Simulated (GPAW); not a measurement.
# Optical spectrum of InF (model structure), level by level, part 2 of 2

Settings are changed, step by step, from a base run on InF (model structure). The structure is a model built here, which may or may not match a known phase. It was built so: All Cl replaced by F in the Cmcm structure of InCl. The cell given below was relaxed beforehand with the unnamed code.

GPAW 26.7.0; DFT, PBE, plane-wave PAW (GPAW data sets), scalar-relativistic, RPA, optical limit.

So far. Step 5 (Scissors of 1 eV): ε∞ along x goes from 4.57 to 3.96, at about the same cost with the bands' step included (this step alone took 62 s, against 62 s). The two runs hold different numbers of directions, so their times don't compare closely. Step 6 (ALDA kernel): ε∞ along x goes from 4.57 to 4.91, at about the same cost with the bands' step included (this step alone took 68 s, against 62 s). The two runs hold different numbers of directions, so their times don't compare closely.

## (8) Bootstrap kernel with scissors of 2 eV (continued)

The Im ε has structure finer than the step of the table below, so its rows give means over 0.25 eV, whole bins alone (the curve runs from 0 to 11.9 eV). Peaks (eV: height): base run 2.938: 4.84, 4.068: 6.62, 4.607: 6.16, 5.867: 3.32; bootstrap kernel with scissors of 2 eV 4.700: 10.7, 5.765: 8.06, 7.788: 3.23.

The runs together. Im ε against photon energy; means over each step:

```
photon energy (eV)  base run  bootstrap kernel with scissors of 2 eV
              0.25    0.0170                                 0.00720
              0.50    0.0352                                  0.0146
              0.75    0.0561                                  0.0224
              1.00    0.0822                                  0.0309
              1.25     0.117                                  0.0404
              1.50     0.172                                  0.0512
              1.75     0.256                                  0.0640
              2.00     0.410                                  0.0795
              2.25     0.856                                  0.0989
              2.50      2.40                                   0.124
              2.75      4.32                                   0.158
              3.00      4.66                                   0.205
              3.25      4.42                                   0.279
              3.50      4.06                                   0.405
              3.75      5.29                                   0.627
              4.00      6.43                                    1.11
              4.25      5.37                                    2.84
              4.50      5.63                                    8.43
              4.75      4.61                                    10.1
              5.00      2.31                                    7.74
              5.25      1.93                                    6.78
              5.50      2.40                                    6.38
              5.75      3.06                                    7.82
              6.00      3.24                                    6.70
              6.25      2.95                                    4.84
              6.50      2.52                                    4.88
              6.75      2.00                                    3.12
              7.00      1.63                                    1.80
              7.25      1.50                                    1.85
              7.50      1.48                                    2.50
              7.75      1.80                                    3.09
              8.00      2.01                                    2.94
              8.25      2.03                                    2.53
              8.50      1.84                                    2.08
              8.75      1.85                                    1.66
              9.00      1.79                                    1.42
              9.25      1.64                                    1.36
              9.50      1.46                                    1.44
              9.75      1.33                                    1.78
             10.00      1.05                                    1.94
             10.25      1.04                                    1.86
             10.50      1.13                                    1.68
             10.75      1.08                                    1.68
             11.00     0.949                                    1.58
             11.25     0.830                                    1.42
             11.50     0.761                                    1.27
```

ε∞ along x goes from 4.57 to 4.21, at about the same cost with the bands' step included (this step alone took 64 s, against 62 s). Kernel and scissors change together here, so their effects are mixed. The two runs hold different numbers of directions, so their times don't compare closely.

## (9) Broadening, 0.3 eV

Only the lines' width or shape changes, not the transitions.

This step: DFT, PBE, plane-wave PAW (GPAW data sets), scalar-relativistic, RPA, optical limit (GPAW 26.7.0).

The input, df.py:

```python
from gpaw.response.df import DielectricFunction

df = DielectricFunction('full.gpw', frequencies={'type': 'nonlinear', 'domega0': 0.03, 'omega2': 8},
                        ecut=30,
                        eta=0.3,
                        nbands=36,
                        txt='df.txt')
for direction in ['x']:
    df.get_dielectric_function(xc='RPA', direction=direction, filename=f'df_{direction}.csv')
```

On the command line:

```bash
OMP_NUM_THREADS=1 python df.py
```

Elapsed: 64 s, on 1 thread of Arm Neoverse V2, shared host; peak memory 0.32 GiB.

Read-outs, printed or worked out from the files:

```
electronic dielectric constant ε∞ along x : 4.558
```

The Im ε has structure finer than the step of the table below, so its rows give means over 0.25 eV, whole bins alone (the curve runs from 0 to 11.9 eV). Peaks (eV: height): base run 2.938: 4.84, 4.068: 6.62, 4.607: 6.16, 5.867: 3.32; broadening, 0.3 eV 4.024: 5.44.

The runs together. The Im ε by photon energy; means over each step:

```
photon energy (eV)  base run  broadening, 0.3 eV
              0.25    0.0170              0.0335
              0.50    0.0352              0.0694
              0.75    0.0561               0.111
              1.00    0.0822               0.161
              1.25     0.117               0.228
              1.50     0.172               0.325
              1.75     0.256               0.474
              2.00     0.410               0.739
              2.25     0.856                1.30
              2.50      2.40                2.39
              2.75      4.32                3.58
              3.00      4.66                4.08
              3.25      4.42                4.13
              3.50      4.06                4.22
              3.75      5.29                4.85
              4.00      6.43                5.38
              4.25      5.37                5.10
              4.50      5.63                4.87
              4.75      4.61                4.09
              5.00      2.31                2.86
              5.25      1.93                2.40
              5.50      2.40                2.54
              5.75      3.06                2.85
              6.00      3.24                2.94
              6.25      2.95                2.76
              6.50      2.52                2.43
              6.75      2.00                2.06
              7.00      1.63                1.77
              7.25      1.50                1.63
              7.50      1.48                1.63
              7.75      1.80                1.78
              8.00      2.01                1.90
              8.25      2.03                1.91
              8.50      1.84                1.82
              8.75      1.85                1.78
              9.00      1.79                1.71
              9.25      1.64                1.59
              9.50      1.46                1.45
              9.75      1.33                1.30
             10.00      1.05                1.14
             10.25      1.04                1.09
             10.50      1.13                1.09
             10.75      1.08                1.04
             11.00     0.949               0.947
             11.25     0.830               0.849
             11.50     0.761               0.765
```

ε∞ along x goes from 4.57 to 4.56, at about the same cost with the bands' step included (this step alone took 64 s, against 62 s). The two runs hold different numbers of directions, so their times don't compare closely.

## (10) Runs side by side

Missteps, static runs and runs along another axis are left out of this table.

Times include the step that made the bands; memory is that of the last step alone.

Times are for 1 thread of Arm Neoverse V2, shared host. The series side by side:

```
no.                                     run  electronic dielectric constant ε∞ along x     time  memory (GiB)
  1                dielectric function, RPA                                      4.573  7.1 min          0.32
  2                        scissors of 1 eV                                      3.959  7.1 min          0.32
  3                             ALDA kernel                                      4.908  7.2 min          0.58
  4  bootstrap kernel with scissors of 2 eV                                      4.209  7.1 min          0.32
  5                      broadening, 0.3 eV                                      4.558  7.1 min          0.32
```

## (11) What came out

```yaml
electronic_dielectric_constant_eps_infinity_mean_over_x_y_and_z_by_symmetry_where_fewer_were_run_rpa: 4.59
```

**Reading.** ε∞, missteps apart, moves most in “scissors of 1 eV, E ∥ x” (-13 %), “bootstrap kernel with scissors of 2 eV, E ∥ x” (-8 %) and “ALDA kernel, E ∥ x” (+7 %). It changes by under 1 % in “broadening, 0.3 eV, E ∥ x”. On the mesh the gap is 1.52 eV and the least direct gap 1.53 eV. Across the runs of step 10 the electronic dielectric constant ε∞ along x runs from 3.96 (scissors of 1 eV) to 4.91 (ALDA kernel). In the base spectrum excitons and phonon-assisted transitions are missing; PBE gaps are as a rule too small, which pulls the onset down and ε∞ up. Long-range and bootstrap kernels model the attraction of electron and hole only roughly. Spin-orbit coupling is left out although heavy atoms are present. The curves end at 12 eV, about where the summed bands run out. In this version of GPAW the matrix elements of the optical limit are incomplete, which can lower ε − 1 by up to a tenth where first-row anions or d states rule, and shift it by more in d metals. In the base run the sum runs over mesh points 0.22 Å⁻¹ apart with no interpolation, so peaks are partly noise of the mesh and static values carry its error.

[Machine, clock and banner lines and Python warnings are left out of the logs.]

[Logs are printed without paths, hosts, clocks, repeated set-up lines and the standing remarks that a program may print on its own settings, such as how far it seeks lower states.]

[Hosts, paths, dates, database ids (printed as entryN), source tags and the programs' standing remarks are cut or masked in the printed files.]
